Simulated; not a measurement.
# Bands by layer and vacuum level of monolayer SmSbTe, part 3 of 4

Wanted: the bands by layer, the work function or ionisation potential, and valence spectra of monolayer SmSbTe.

DFT, PBEsol+U, plane-wave PAW, default files, scalar-relativistic.

So far: The structure; The crystal that the slab is cut from; Relaxation; Bands by layer.

In doubt: a part-filled 4f shell, where there is one, can sit in one of many states, so energies may not be the lowest and differences between runs may mislead; derivatives with an open 4f shell can jump between states, which bears on forces and vibrations.

### Step 4. Bands by layer (continued)

Sums over each group's atoms; left-over states aren't shared out by site. Site centres, by row:

| group | element | shell | occupied states | centre of occupied part (eV) | centre up to the window's top (eV) |
| --- | --- | --- | --- | --- | --- |
| layer 1 | Te | 5s | 1.71 | -9.927 | -9.894 |
| layer 1 | Te | 5p | 4.357 | -1.989 | -1.746 |
| layer 2 | Sm | 6s | 0.469 | -6.23 | -5.934 |
| layer 2 | Sm | 5p | 5.798 | -17.29 | -17.29 |
| layer 2 | Sm | 5d | 1.666 | -3.246 | -2.354 |
| layer 2 | Sm | 4f | 5.855 | -1.202 | -1.165 |
| layer 3 | Sb | 5s | 3.378 | -8.391 | -7.807 |
| layer 3 | Sb | 5p | 6.351 | -3.242 | -2.295 |
| layer 3 | Sb | 4d | 19.99 | -28.71 | -28.71 |
| other layers | Sm | 6s | 0.469 | -6.23 | -5.934 |
| other layers | Sm | 5p | 5.798 | -17.29 | -17.29 |
| other layers | Sm | 5d | 1.666 | -3.246 | -2.354 |
| other layers | Sm | 4f | 5.855 | -1.202 | -1.165 |
| other layers | Te | 5s | 1.71 | -9.927 | -9.894 |
| other layers | Te | 5p | 4.357 | -1.989 | -1.746 |

The spectra weight each projected shell by its atomic cross section (Dirac–Hartree–Slater) and angular factor, for unpolarised light with the analyser at 90° from the beam. Broadening, on top of any smearing of the DOS itself: a Gaussian of 0.1 eV and a Lorentzian of 0.1 eV plus 0.03 times the binding energy (full widths), Fermi edge at 20 K. Each atom is damped by exp[−depth/(λ cos θ)], θ = 75° from the normal, λ from the universal curve. Curves are cut 10 eV under the photon energy, above any shell that the free atom's threshold puts out of reach, or at the lower edge of the window: 11.2 eV at 21.2 eV, 27.6 eV at 40.8 eV, 30 eV at 60 eV, 30 eV at 1486.7 eV and 30 eV at 5414.7 eV. A star in tables and legends marks shells that hold the states left over by the projection (0.3 % of the filled ones), a stand-in for orbitals that the files don't project on. Dipole terms alone, which is rough above 3 keV; no background, satellites or final-state effects.

How the area divides among the shells (%):

| shell | 21.2 eV | 40.8 eV | 60 eV | 1486.7 eV | 5414.7 eV |
| --- | --- | --- | --- | --- | --- |
| Te 5s | 0.4 | 1.6 | 1.5 | 2.7 | 6.9 |
| Te 5p | 51.3 | 10.6 | 2.3 | 4.9 | 8.6 |
| Sm 5p | 0.0 | 48.4 | 8.8 | 16.5 | 37.5 |
| Sm 5d | 24.7 | 7.1 | 1.6 | 1.5 | 1.3 |
| Sm 4f | 9.3 | 31.4 | 32.1 | 16.9 | 3.0 |
| Sb 5s | 0.1 | 0.2 | 0.2 | 1.9 | 5.6 |
| Sb 5p | 14.0 | 0.7 | 0.2 | 2.4 | 4.6 |
| Sb 4d | 0.0 | 0.0 | 53.3 | 53.1 | 32.1 |

Cross sections used, in Mb an electron:

| shell | 21.2 eV | 40.8 eV | 60 eV | 1486.7 eV | 5414.7 eV |
| --- | --- | --- | --- | --- | --- |
| Te 5s | 0.034 | 0.053 | 0.061 | 8.4e-4 | 7.4e-5 |
| Te 5p | 1.4 | 0.15 | 0.050 | 6.2e-4 | 3.9e-5 |
| Sm 5p | - | 0.82 | 0.20 | 0.0017 | 1.3e-4 |
| Sm 5d | 2.7 | 0.47 | 0.12 | 5.5e-4 | 1.6e-5 |
| Sm 4f | 0.24 | 0.67 | 0.87 | 0.0019 | 1.2e-5 |
| Sb 5s | 0.016 | 0.051 | 0.056 | 7.3e-4 | 6.4e-5 |
| Sb 5p | 0.97 | 0.11 | 0.038 | 5.0e-4 | 3.0e-5 |
| Sb 4d | - | - | 4.8 | 0.0043 | 8.5e-5 |

Regions along c: top from 12.4 to 18.3 Å, middle from 9.8 to 12.4 Å.

States with weight above 0.08 nearest the zero at M of the zone, within the window kept, -8.0 to 2.8 eV (levels that the program groups as degenerate share a row):

| E (eV) | weight, total | weight, top | weight, middle | spin |
| --- | --- | --- | --- | --- |
| -1.51 | 2.00 | 0.77 | 0.45 | up |
| -1.46 | 2.00 | 0.95 | 0.10 | up |
| -1.31 | 2.00 | 0.98 | 0.03 | up |
| -1.30 | 2.00 | 0.88 | 0.24 | up |
| -1.29 | 2.00 | 0.99 | 0.02 | up |
| -1.23 | 2.00 | 0.58 | 0.83 | down |
| -1.10 | 2.00 | 0.91 | 0.18 | down |
| -0.90 | 2.00 | 0.97 | 0.06 | up |
| -0.67 | 2.00 | 0.95 | 0.09 | up |
| -0.57 | 2.00 | 0.97 | 0.06 | up |

States with weight above 0.08 nearest the zero at X of the zone, within the window kept, -8.0 to 2.8 eV (levels that the program groups as degenerate share a row):

| E (eV) | weight, total | weight, top | weight, middle | spin |
| --- | --- | --- | --- | --- |
| -1.31 | 2.00 | 0.97 | 0.05 | up |
| -1.24 | 2.00 | 0.79 | 0.42 | up |
| -1.03 | 2.00 | 0.93 | 0.14 | up |
| -0.86 | 2.00 | 0.94 | 0.12 | up |
| -0.50 | 2.00 | 0.23 | 1.54 | down |
| -0.24 | 2.00 | 0.44 | 1.12 | up |
| -0.24 | 2.00 | 0.37 | 1.25 | down |
| -0.01 | 2.00 | 0.39 | 1.21 | up |
| 0.37 | 2.00 | 0.42 | 1.14 | down |
| 0.69 | 2.00 | 0.59 | 0.81 | up |

The largest force component on a free atom is 0.140 eV/Å. The relaxation held a dispersion term that this run leaves out, so the two needn't agree; the term doesn't enter the levels. At the Fermi level the DOS is 5.83 states/eV a cell, and on the broadened curves Te 5p holds 40 % of the total there.

### Step 5. With spin–orbit coupling

This step: DFT, PBEsol+U, plane-wave PAW, default files, with spin-orbit coupling.

Spin–orbit coupling splits and shifts levels of heavy atoms, so the bands are solved again with spinors.

Contents of input.yaml:

```yaml
crystal:
  lattice:
    - [4.31000974, 0.0, 0.0]
    - [0.0, 4.31000974, 0.0]
    - [0.0, 0.0, 22.12910504]
  atoms:
    - { symbol: Te, position: [0.0, 0.5, 0.6471762973] }
    - { symbol: Sm, position: [0.5, 0.0, 0.6175485024], spin: 5.0, spin_axis: [0, 0, 1] }
    - { symbol: Sb, position: [0.5, 0.5, 0.5011007761] }
    - { symbol: Sb, position: [0.0, 0.0, 0.49889944] }
    - { symbol: Sm, position: [0.0, 0.5, 0.3824510224], spin: 5.0, spin_axis: [0, 0, 1] }
    - { symbol: Te, position: [0.5, 0.0, 0.3528239618] }
magnetization:
  noncollinear: true
  spin_orbit: true
kpoints:
  mp_grid: { grid: [10, 10, 1] }
  band_path:
    path: [[0.5, 0.5, 0.0], [0.0, 0.0, 0.0], [0.5, 0.0, 0.0], [0.5, 0.5, 0.0]]
    npoints: 20
scf:
  occupations: { method: fermi_dirac, width: 0.05 }
  n_extra_bands: 22
hamiltonian:
  xc: pbesol
  pseudopotentials: { kind: paw_fr }
  hubbard:
    projectors: ortho-atomic
    sites: [{ species: Sm, l: f, u_eff: 6 }]
output:
  forces: true
  write_potential: true
  volumetric_format: []
  fatbands: true
```

The run is started by

```bash
$ dft run input.yaml --threads 4 --pin off --max-ram 14336MiB --backend cpu --events-out ev --progress --plain --runs-dir out
```

Numbers of over 12 decimals in the logs are rounded to 6 here.

Output:

```text
Warning: the atoms were moved onto the symmetric positions of the space group found under crystal.symmetry.tolerance 1.0e-5 (fractional; no operation is sought that the atoms, as they stand in a round, miss by more than twice it, and no atom is moved by as much as it), and the run uses the moved positions. Before a round's move an operation carried an atom to 1.05e-5 Å from where it should land, the largest such dist [...]
scf.n_extra_bands = 22 over 94 filled bands (N_el = 94.0): the run solves 116 bands
Engine: dft, aarch64-unknown-linux-gnu
Pseudopotentials: kind: paw_fr
Pseudopotential: Te, paw_fr, valence charge 16, recommended cutoff 420 eV (normal), Te.paw#standard-fr
Pseudopotential: Sm, paw_fr, valence charge 16, recommended cutoff 420 eV (normal), Sm.paw#standard-fr
Pseudopotential: Sb, paw_fr, valence charge 15, recommended cutoff 420 eV (normal), Sb.paw#standard-fr
Functional definition: PBEsol
  exchange = pbesol_x
  correlation = pbesol_c
Crystal: 6 atoms, lattice volume = 411.074 Å³
Basis set: ecut = 420 eV, 7993 PW (Γ), exchange–correlation on 60×60×300 points (8 copies of the dense FFT grid, shifted against one another)
Bands: 116, of which v1, the nominal top of the filled ones, is band 94 counted from 1 (93 counted from 0)
Symmetry: 4 space group operations + 4 with time reversal
Magnetic group: BNS 59.409 (UNI 507), of the structure as read, at distance tolerance 7.4e-5 Å
k-points: 36 of 100 (time reversal used)
Projection manifold: j_resolved (fully-relativistic pseudo-atomic orbitals)
Non-local potential: Te, projectors of the file, l = 0: 2, l = 1: 4, l = 2: 4, l = 3: 4
Non-local potential: Sm, projectors of the file, l = 0: 3, l = 1: 4, l = 2: 4, l = 3: 6
Non-local potential: Sb, projectors of the file, l = 0: 2, l = 1: 4, l = 2: 4, l = 3: 4
PAW form: soft (Blöchl's): semilocal exchange-correlation on the pseudo side does not see the compensation charge
PAW frozen core: Te, regenerated for the run's functional, and the local potential with it (the file was generated under x = pbe(κ = 0.804, μ = 0.219515), c = pbe(β = 0.066725))
PAW frozen core: Sm, regenerated for the run's functional, and the local potential with it (the file was generated under x = pbe(κ = 0.804, μ = 0.219515), c = pbe(β = 0.066725))
PAW frozen core: Sb, regenerated for the run's functional, and the local potential with it (the file was generated under x = pbe(κ = 0.804, μ = 0.219515), c = pbe(β = 0.066725))
PAW one-centre angular grid: Te, 590 points (default); XC on 64 Gauss nodes
PAW one-centre angular grid: Sm, 590 points (default); XC on 64 Gauss nodes
PAW one-centre angular grid: Sb, 590 points (default); XC on 64 Gauss nodes
Initial density: superposition of atomic densities (neutral atoms: chi_scale 0, normalization atom)
Starting moments: Σ|m| = 10 μB on 2 of 6 sites
Initial wavefunctions: pseudopotential atomic-orbital guess
[...]
Mixer restart at iter 8: flushing history
spin-set hold released at iteration 8 (site moments contracting): the magnetisation degrees of freedom join the quasi-Newton model from the next iteration; the mixer history was flushed
SCF iter   9: F=—  HF=-42938.522030 eV  |F-HF|=—  |Δ(HF+E_count)|=   1.87e-1  Δρ=2.08e-3  dr2=2.12e-2  dr2_m=2.08e-3  ethr=3.28e-6  |M|=1.11e1 ∫|m|=1.21e1 μB  |m|>n=1.7e-1 m-floor=1.7e-1 τ_xc=3.5e-3 mc-row=1.7e-1 uncertified=67408  β_m=0.65  ⟨swp⟩=3.3  Hψ=7782  notcnv=0  defer=443
[...]
SCF iter  81: F=-42939.008447 eV  HF=-42939.008698 eV  |F-HF|=2.51e-4  |Δ(HF+E_count)|=   1.29e-3  Δρ=2.23e-4  dr2=2.81e-4  dr2_m=4.04e-5  ethr=4.05e-11  |M|=1.12e1 ∫|m|=1.22e1 μB  |m|>n=0.0e0 m-floor=0.0e0 τ_xc=7.4e-3 mc-row=0.0e0 uncertified=826  β_m=0.71  ⟨swp⟩=9.3  Hψ=20590  notcnv=0  defer=454
SCF iter  82: F=-42939.008680 eV  HF=-42939.008697 eV  |F-HF|=1.71e-5  |Δ(HF+E_count)|=   1.33e-6  Δρ=4.71e-5  dr2=2.51e-5  dr2_m=1.80e-6  ethr=4.05e-11  |M|=1.12e1 ∫|m|=1.22e1 μB  |m|>n=0.0e0 m-floor=0.0e0 τ_xc=7.4e-3 mc-row=0.0e0 uncertified=846  β_m=0.74  ⟨swp⟩=7.8  Hψ=16584  notcnv=0  defer=455
SCF iter  83: F=-42939.008710 eV  HF=-42939.008709 eV  |F-HF|=8.60e-7  |Δ(HF+E_count)|=   1.22e-5  Δρ=1.86e-5  dr2=3.25e-6  dr2_m=1.83e-7  ethr=4.05e-11  |M|=1.12e1 ∫|m|=1.22e1 μB  |m|>n=0.0e0 m-floor=0.0e0 τ_xc=7.4e-3 mc-row=0.0e0 uncertified=492  β_m=0.86  ⟨swp⟩=8.5  Hψ=15024  notcnv=0  defer=455
SCF iter  84: F=-42939.008722 eV  HF=-42939.008723 eV  |F-HF|=8.07e-7  |Δ(HF+E_count)|=   1.37e-5  Δρ=2.98e-5  dr2=4.68e-6  dr2_m=8.00e-7  ethr=4.05e-11  |M|=1.12e1 ∫|m|=1.22e1 μB  |m|>n=0.0e0 m-floor=0.0e0 τ_xc=7.3e-3 mc-row=0.0e0 uncertified=696  β_m=0.93  ⟨swp⟩=6.5  Hψ=13625  notcnv=0  defer=455
SCF iter  85: F=-42939.008737 eV  HF=-42939.008749 eV  |F-HF|=1.19e-5  |Δ(HF+E_count)|=   2.58e-5  Δρ=6.10e-5  dr2=1.68e-5  dr2_m=3.24e-6  ethr=4.05e-11  |M|=1.12e1 ∫|m|=1.22e1 μB  |m|>n=0.0e0 m-floor=0.0e0 τ_xc=7.3e-3 mc-row=0.0e0 uncertified=686  β_m=0.97  ⟨swp⟩=8.4  Hψ=15975  notcnv=0  defer=455
SCF iter  86: F=-42939.008745 eV  HF=-42939.008777 eV  |F-HF|=3.24e-5  |Δ(HF+E_count)|=   2.88e-5  Δρ=7.45e-5  dr2=4.16e-5  dr2_m=4.04e-6  ethr=4.05e-11  |M|=1.12e1 ∫|m|=1.22e1 μB  |m|>n=0.0e0 m-floor=0.0e0 τ_xc=7.3e-3 mc-row=0.0e0 uncertified=728  β_m=0.90  ⟨swp⟩=7.4  Hψ=15141  notcnv=0  defer=455
SCF iter  87: F=-42939.008770 eV  HF=-42939.008789 eV  |F-HF|=1.89e-5  |Δ(HF+E_count)|=   1.18e-5  Δρ=3.99e-5  dr2=2.28e-5  dr2_m=1.16e-7  ethr=4.05e-11  |M|=1.12e1 ∫|m|=1.22e1 μB  |m|>n=0.0e0 m-floor=0.0e0 τ_xc=7.3e-3 mc-row=0.0e0 uncertified=520  β_m=0.76  ⟨swp⟩=8.0  Hψ=15784  notcnv=0  defer=455
SCF iter  88: F=-42939.008753 eV  HF=-42939.008841 eV  |F-HF|=8.86e-5  |Δ(HF+E_count)|=   5.21e-5  Δρ=9.03e-5  dr2=9.58e-5  dr2_m=6.07e-6  ethr=4.05e-11  |M|=1.12e1 ∫|m|=1.22e1 μB  |m|>n=0.0e0 m-floor=0.0e0 τ_xc=7.3e-3 mc-row=0.0e0 uncertified=638  β_m=0.76  ⟨swp⟩=8.7  Hψ=17489  notcnv=0  defer=455  recentre
SCF iter  89: F=-42939.008640 eV  HF=-42939.008838 eV  |F-HF|=1.98e-4  |Δ(HF+E_count)|=   3.68e-6  Δρ=1.55e-4  dr2=2.02e-4  dr2_m=1.78e-5  ethr=4.05e-11  |M|=1.12e1 ∫|m|=1.22e1 μB  |m|>n=0.0e0 m-floor=0.0e0 τ_xc=7.3e-3 mc-row=0.0e0 uncertified=792  β_m=0.63  ⟨swp⟩=8.4  Hψ=17420  notcnv=0  defer=455  recentre
SCF iter  90: F=-42939.008815 eV  HF=-42939.008837 eV  |F-HF|=2.26e-5  |Δ(HF+E_count)|=   2.92e-7  Δρ=4.65e-5  dr2=2.40e-5  dr2_m=1.14e-6  ethr=4.05e-11  |M|=1.12e1 ∫|m|=1.22e1 μB  |m|>n=0.0e0 m-floor=0.0e0 τ_xc=7.3e-3 mc-row=0.0e0 uncertified=646  β_m=0.52  ⟨swp⟩=7.7  Hψ=16009  notcnv=0  defer=455
```

Elapsed: 58 min, on 4 threads of Arm Neoverse V1, shared host; peak memory 6.4 GiB.

Residual by cycle:

cycle, log10 residual and a bar from the least value:
```
        1        1.7 ##############################
        9       -1.7 #################
       17       -0.8 ####################
       25       -2.6 #############
       33       -5.9 #
       41       -6.0 
       50       -4.4 ######
       58       -3.5 ##########
       66       -1.9 ################
       74       -5.6 ##
       82       -4.6 ######
       90       -4.6 #####
```

The run was cut off at its time limit.

After 90 cycles the residual stands at 2.4e-5.

(Part 3 of 4 ends here.)

[Logs are printed without paths, hosts, clocks, repeated set-up lines and the standing remarks that a program may print on its own settings, such as how far it seeks lower states.]

[Hosts, paths, dates, database ids (printed as entryN), source tags and the programs' standing remarks are cut or masked in the printed files.]

[Maps of the electrostatic potential energy from the program leave out the sawtooth potential of an applied field or a dipole correction, so their vacuum need not be flat; work functions include it.]
